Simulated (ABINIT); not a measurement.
# AlP (F-43m): making up for missing bands

Wanted: gap and time of AlP (F-43m) with truncated and completed band sums.

Main program and level: ABINIT 10.8.3; PBE and many-body steps on it, plane waves.

Most raw output is cut from this account.

## (1) Set-up

The structure is cubic, space group F-43m (No. 216). Conventional cell: a = 5.473 Å, b = 5.473 Å, c = 5.473 Å, α = 90.00°, β = 90.00°, γ = 90.00°. Al has 4 P at 2.37 Å nearest. P has 4 Al at 2.37 Å nearest. Farther neighbours are not listed.

Structure file:

```cif
data_structure
_symmetry_space_group_name_H-M 'F-43m'
_symmetry_Int_Tables_number 216
_cell_length_a 5.4730
_cell_length_b 5.4730
_cell_length_c 5.4730
_cell_angle_alpha 90.000
_cell_angle_beta 90.000
_cell_angle_gamma 90.000
_cell_volume 163.93
loop_
_atom_site_label
_atom_site_type_symbol
_atom_site_symmetry_multiplicity
_atom_site_Wyckoff_symbol
_atom_site_fract_x
_atom_site_fract_y
_atom_site_fract_z
_atom_site_occupancy
Al1 Al 4 a 0.00000 0.00000 0.00000 1
P1 P 4 c 0.25000 0.25000 0.25000 1
```

The cell and positions are those that the Materials Project relaxed with its own functionals (PBE, PBE+U or r2SCAN), kept fixed.

## (2) Empty states on the mesh, 4×4×4 mesh, 182 bands

This step: ABINIT 10.8.3; DFT, PBE, plane waves, norm-conserving pseudopotentials.

The sums over transitions need many empty states on a uniform mesh; this step solves for them.

File run.abi:

```
acell 3*1.0 Angstrom
rprim 
  -0.000000000000 2.736483713000 2.736483713000
  2.736483713000 -0.000000000000 2.736483713000
  2.736483713000 2.736483713000 -0.000000000000
ntypat 2
znucl 13 15
natom 2
typat 1 2
xred 
  0.000000000000 0.000000000000 0.000000000000
  0.750000000000 0.750000000000 0.750000000000
pp_dirpath "pseudos"
pseudos "Al.upf, P.upf"
ecut 18
ngkpt 4 4 4
nshiftk 1
shiftk 0 0 0
kptopt 1
chksymbreak 0
irdden 1
istwfk *1
nband 182
prtvol 0
optdriver 6
gwr_task "HDIAGO"
paral_kgb 0
occopt 1
indata_prefix "in"
outdata_prefix "out"
tmpdata_prefix "tmp"
```

Run with:

```console
OMP_NUM_THREADS=1 mpirun -n 8 abinit run.abi > log
```

It took 4.9 s on 8 MPI ranks of Arm Neoverse N1, shared host; peak memory 0.53 GiB; 39 s of CPU time.

This step gave:

* gap: 1.587 eV
* k of the valence top: 0, 0, 0
* k of the conduction bottom: 0.5, 0.5, 0
* least direct gap: 3.223 eV
* k points computed: 8
* lowest point of the top converged band, above the valence top: 137.8456 eV

On this mesh the gap is 1.587 eV.

The density comes from a self-consistent run that is not shown.

## (3) Screening, 4×4×4 mesh, 174 bands, screening to 228.6 eV

The RPA dielectric matrix is built and inverted for each q.

This step: RPA screening on PBE, plane waves, norm-conserving pseudopotentials.

run.abi, as its differences from that of step 2:

```diff
@@ -20,10 +20,11 @@
 chksymbreak 0
-irdden 1
 istwfk *1
-nband 182
-prtvol 0
-optdriver 6
-gwr_task "HDIAGO"
-paral_kgb 0
 occopt 1
+irdwfk 1
+optdriver 3
+nband 174
+ecuteps 8.4
+inclvkb 2
+awtr 1
+symchi 1
 indata_prefix "in"
```

Wall time 18 s (8 MPI ranks); peak memory 0.92 GiB; 2.4 min of CPU time.

This step gave:

| Property | Result |
| --- | --- |
| ε∞ with local fields, on this mesh, along the program's q direction | 10.73 |
| the same without local fields | 12.22 |
| plasma frequency | 16.41 eV |
| plane waves in the screening matrix | 331 |

Local fields lower ε∞ by 12 %. On a Γ-centred mesh this coarse the value itself is usually too large, while a short band sum pulls it down.

## (4) 174 bands

The self-energy is evaluated for the states that the input lists, and the levels follow from it, in one-shot runs by the linearised quasiparticle equation.

This step: G0W0 on PBE, plane waves, norm-conserving pseudopotentials.

run.abi, as its differences from that of step 3:

```diff
@@ -23,8 +23,17 @@
 irdwfk 1
-optdriver 3
+optdriver 4
 nband 174
+gwcalctyp 0
+ecutsigx 18
+symsigma 1
+nkptgw 2
+kptgw 
+  0.0000000000 0.0000000000 0.0000000000
+  0.5000000000 0.5000000000 0.0000000000
+bdgw 
+  2 8
+  3 6
 ecuteps 8.4
-inclvkb 2
-awtr 1
-symchi 1
+irdscr 1
+ppmodel 1
 indata_prefix "in"
```

Run time: 24 s. Hardware: 8 MPI ranks; peak memory 1.3 GiB.

This step gave:

```yaml
g0w0_gap_on_the_points_computed: 2.382 eV
starting_gap_on_the_mesh: 1.587 eV
k_of_the_valence_top: 0, 0, 0
k_of_the_conduction_bottom: 0.5, 0.5, 0
z_at_the_valence_top: 0.765
z_at_the_conduction_bottom: 0.794
least_direct_g0w0_gap_on_the_computed_points: 4.122 eV
```

The gap on the mesh goes from 1.59 eV to 2.38 eV, a correction of +0.79 eV.

## (5) Screening, 4×4×4 mesh, 19 bands, screening to 228.6 eV

This step: RPA screening on PBE, plane waves, norm-conserving pseudopotentials.

run.abi, as its differences from that of step 4:

```diff
@@ -23,17 +23,8 @@
 irdwfk 1
-optdriver 4
-nband 174
-gwcalctyp 0
-ecutsigx 18
-symsigma 1
-nkptgw 2
-kptgw 
-  0.0000000000 0.0000000000 0.0000000000
-  0.5000000000 0.5000000000 0.0000000000
-bdgw 
-  2 8
-  3 6
+optdriver 3
+nband 19
 ecuteps 8.4
-irdscr 1
-ppmodel 1
+inclvkb 2
+awtr 1
+symchi 1
 indata_prefix "in"
```

Elapsed: 4.7 s, on 8 MPI ranks; peak memory 0.6 GiB; 37 s of CPU time.

Numbers from this step:

- ε∞ with local fields, on this mesh, along the program's q direction: 10.68
- the same without local fields: 12.22
- plasma frequency: 16.41 eV
- plane waves in the screening matrix: 331

## (6) 19 bands

This step: G0W0 on PBE, plane waves, norm-conserving pseudopotentials.

run.abi, as its differences from that of step 5:

```diff
@@ -23,8 +23,17 @@
 irdwfk 1
-optdriver 3
+optdriver 4
 nband 19
+gwcalctyp 0
+ecutsigx 18
+symsigma 1
+nkptgw 2
+kptgw 
+  0.0000000000 0.0000000000 0.0000000000
+  0.5000000000 0.5000000000 0.0000000000
+bdgw 
+  2 8
+  3 6
 ecuteps 8.4
-inclvkb 2
-awtr 1
-symchi 1
+irdscr 1
+ppmodel 1
 indata_prefix "in"
```

Elapsed: 6 s, on 8 MPI ranks; peak memory 0.96 GiB.

Numbers from this step:

```yaml
g0w0_gap_on_the_points_computed: 2.172 eV
starting_gap_on_the_mesh: 1.587 eV
k_of_the_valence_top: 0, 0, 0
k_of_the_conduction_bottom: 0.5, 0.5, 0
z_at_the_valence_top: 0.774
z_at_the_conduction_bottom: 0.801
least_direct_g0w0_gap_on_the_computed_points: 4.076 eV
```

Against G0W0 in ABINIT (4×4×4 mesh, 174 bands, screening to 228.6 eV, Godby-Needs plasmon pole), the gap moves by −0.210 eV.

## (7) Screening, 4×4×4 mesh, 19 bands, screening to 228.6 eV

This step: RPA screening on PBE, plane waves, norm-conserving pseudopotentials.

run.abi, as its differences from that of step 6:

```diff
@@ -23,17 +23,10 @@
 irdwfk 1
-optdriver 4
+optdriver 3
 nband 19
-gwcalctyp 0
-ecutsigx 18
-symsigma 1
-nkptgw 2
-kptgw 
-  0.0000000000 0.0000000000 0.0000000000
-  0.5000000000 0.5000000000 0.0000000000
-bdgw 
-  2 8
-  3 6
 ecuteps 8.4
-irdscr 1
-ppmodel 1
+inclvkb 2
+awtr 1
+symchi 1
+gwcomp 1
+gwencomp 3
 indata_prefix "in"
```

Elapsed: 13 s, on 8 MPI ranks; peak memory 0.65 GiB; 1.8 min of CPU time.

Numbers from this step:

```yaml
eps_infinity_with_local_fields_on_this_mesh_along_the_program_s_q_direction: 10.72
the_same_without_local_fields: 12.22
plasma_frequency: 16.41 eV
plane_waves_in_the_screening_matrix: 331
```

## (8) 19 bands, completed

This step: G0W0 on PBE, plane waves, norm-conserving pseudopotentials.

run.abi, as its differences from that of step 7:

```diff
@@ -23,8 +23,17 @@
 irdwfk 1
-optdriver 3
+optdriver 4
 nband 19
+gwcalctyp 0
+ecutsigx 18
+symsigma 1
+nkptgw 2
+kptgw 
+  0.0000000000 0.0000000000 0.0000000000
+  0.5000000000 0.5000000000 0.0000000000
+bdgw 
+  2 8
+  3 6
 ecuteps 8.4
-inclvkb 2
-awtr 1
-symchi 1
+irdscr 1
+ppmodel 1
 gwcomp 1
```

Run time: 6.3 s. Hardware: 8 MPI ranks; peak memory 0.99 GiB.

This step gave:

```yaml
g0w0_gap_on_the_points_computed: 2.331 eV
starting_gap_on_the_mesh: 1.587 eV
k_of_the_valence_top: 0, 0, 0
k_of_the_conduction_bottom: 0.5, 0.5, 0
least_direct_g0w0_gap_on_the_computed_points: 4.127 eV
```

Against G0W0 in ABINIT (4×4×4 mesh, 174 bands, screening to 228.6 eV, Godby-Needs plasmon pole), the gap moves by −0.051 eV.

## (9) Screening, 4×4×4 mesh, 64 bands, screening to 228.6 eV

This step: RPA screening on PBE, plane waves, norm-conserving pseudopotentials.

run.abi, as its differences from that of step 8:

```diff
@@ -23,19 +23,8 @@
 irdwfk 1
-optdriver 4
-nband 19
-gwcalctyp 0
-ecutsigx 18
-symsigma 1
-nkptgw 2
-kptgw 
-  0.0000000000 0.0000000000 0.0000000000
-  0.5000000000 0.5000000000 0.0000000000
-bdgw 
-  2 8
-  3 6
+optdriver 3
+nband 64
 ecuteps 8.4
-irdscr 1
-ppmodel 1
-gwcomp 1
-gwencomp 3
+inclvkb 2
+awtr 1
+symchi 1
 indata_prefix "in"
```

It took 9.3 s on 8 MPI ranks; peak memory 0.69 GiB.

This step gave:

* ε∞ with local fields, on this mesh, along the program's q direction: 10.73
* the same without local fields: 12.22
* plasma frequency: 16.41 eV
* plane waves in the screening matrix: 331

## (10) 64 bands

This step: G0W0 on PBE, plane waves, norm-conserving pseudopotentials.

run.abi, as its differences from that of step 9:

```diff
@@ -23,8 +23,17 @@
 irdwfk 1
-optdriver 3
+optdriver 4
 nband 64
+gwcalctyp 0
+ecutsigx 18
+symsigma 1
+nkptgw 2
+kptgw 
+  0.0000000000 0.0000000000 0.0000000000
+  0.5000000000 0.5000000000 0.0000000000
+bdgw 
+  2 8
+  3 6
 ecuteps 8.4
-inclvkb 2
-awtr 1
-symchi 1
+irdscr 1
+ppmodel 1
 indata_prefix "in"
```

The job ended after 11 s (8 MPI ranks; peak memory 1.1 GiB).

Numbers from this step:

```
G0W0 gap on the points computed              : 2.296 eV
starting gap on the mesh                     : 1.587 eV
k of the valence top                         : 0, 0, 0
k of the conduction bottom                   : 0.5, 0.5, 0
least direct G0W0 gap on the computed points : 4.084 eV
```

Against G0W0 in ABINIT (4×4×4 mesh, 174 bands, screening to 228.6 eV, Godby-Needs plasmon pole), the gap moves by −0.086 eV.

## (11) Screening, 4×4×4 mesh, 64 bands, screening to 228.6 eV

This step: RPA screening on PBE, plane waves, norm-conserving pseudopotentials.

run.abi, as its differences from that of step 10:

```diff
@@ -23,17 +23,10 @@
 irdwfk 1
-optdriver 4
+optdriver 3
 nband 64
-gwcalctyp 0
-ecutsigx 18
-symsigma 1
-nkptgw 2
-kptgw 
-  0.0000000000 0.0000000000 0.0000000000
-  0.5000000000 0.5000000000 0.0000000000
-bdgw 
-  2 8
-  3 6
 ecuteps 8.4
-irdscr 1
-ppmodel 1
+inclvkb 2
+awtr 1
+symchi 1
+gwcomp 1
+gwencomp 3
 indata_prefix "in"
```

The job ended after 15 s (8 MPI ranks; peak memory 0.74 GiB; 1.9 min of CPU time).

This step gave:

| Property | Result |
| --- | --- |
| ε∞ with local fields, on this mesh, along the program's q direction | 10.73 |
| the same without local fields | 12.22 |
| plasma frequency | 16.41 eV |
| plane waves in the screening matrix | 331 |

## (12) 64 bands, completed

This step: G0W0 on PBE, plane waves, norm-conserving pseudopotentials.

run.abi, as its differences from that of step 11:

```diff
@@ -23,8 +23,17 @@
 irdwfk 1
-optdriver 3
+optdriver 4
 nband 64
+gwcalctyp 0
+ecutsigx 18
+symsigma 1
+nkptgw 2
+kptgw 
+  0.0000000000 0.0000000000 0.0000000000
+  0.5000000000 0.5000000000 0.0000000000
+bdgw 
+  2 8
+  3 6
 ecuteps 8.4
-inclvkb 2
-awtr 1
-symchi 1
+irdscr 1
+ppmodel 1
 gwcomp 1
```

Elapsed: 12 s, on 8 MPI ranks; peak memory 1.1 GiB.

Numbers from this step:

| Quantity | Value |
| --- | --- |
| G0W0 gap on the points computed | 2.378 eV |
| starting gap on the mesh | 1.587 eV |
| k of the valence top | 0, 0, 0 |
| k of the conduction bottom | 0.5, 0.5, 0 |
| least direct G0W0 gap on the computed points | 4.115 eV |

Against G0W0 in ABINIT (4×4×4 mesh, 174 bands, screening to 228.6 eV, Godby-Needs plasmon pole), the gap moves by −0.004 eV.

## (13) Side by side

Times are wall times on 8 MPI ranks of Arm Neoverse N1, shared host, good to a factor of about two. A run's time includes the screening step that it read.

```csv
run,mesh,bands,screening cutoff (eV),DFT gap (eV),gap on the mesh (eV),direct (eV),ε∞ used,time
174 bands,4×4×4,174,228.6,1.587,2.382,4.122,10.73,42 s
19 bands,4×4×4,19,228.6,1.587,2.172,4.076,10.68,11 s
"19 bands, completed",4×4×4,19,228.6,1.587,2.331,4.127,10.72,20 s
64 bands,4×4×4,64,228.6,1.587,2.296,4.084,10.73,20 s
"64 bands, completed",4×4×4,64,228.6,1.587,2.378,4.115,10.73,26 s
```

## (14) What came out

* 174 bands: 2.382 eV
* 19 bands: 2.172 eV
* 19 bands, completed: 2.331 eV
* 64 bands: 2.296 eV
* 64 bands, completed: 2.378 eV

19 bands: −0.210 eV against 174 bands. 19 bands, completed: −0.051 eV against 174 bands. 64 bands: −0.086 eV against 174 bands. 64 bands, completed: −0.004 eV against 174 bands. The row with most bands is itself short of the limit, so it is no exact reference, and agreement of a truncated run with it can be a cancellation between the edges. In the G0W0 runs levels were corrected at 2 k points alone, so a gap called «on the mesh» is the least over those, and an edge elsewhere would be missed. The 4×4×4 mesh is coarse for this cell, which bears on the long-range parts of exchange and screening.

[Paths, hosts, dates, memory and timing lines, banners, echoed tables and standing remarks are left out of the program output.]

[Logs are printed without paths, hosts, clocks, repeated set-up lines and the standing remarks that a program may print on its own settings, such as how far it seeks lower states.]

[Runs of the session that timed out or met a known fault of the program may be left out.]

[Hosts, paths, dates, database ids (printed as entryN), source tags and the programs' standing remarks are cut or masked in the printed files.]

[G0W0 gaps are taken among the corrected bands and points alone; a level outside them can change the order at an edge.]

[Where the unnamed code stands beside ABINIT at settings called matched, ABINIT's density can come from a denser mesh and the files from another edition; pairs whose starting gaps differed by over 0.03 eV were left out, so agreement reads better than it is.]
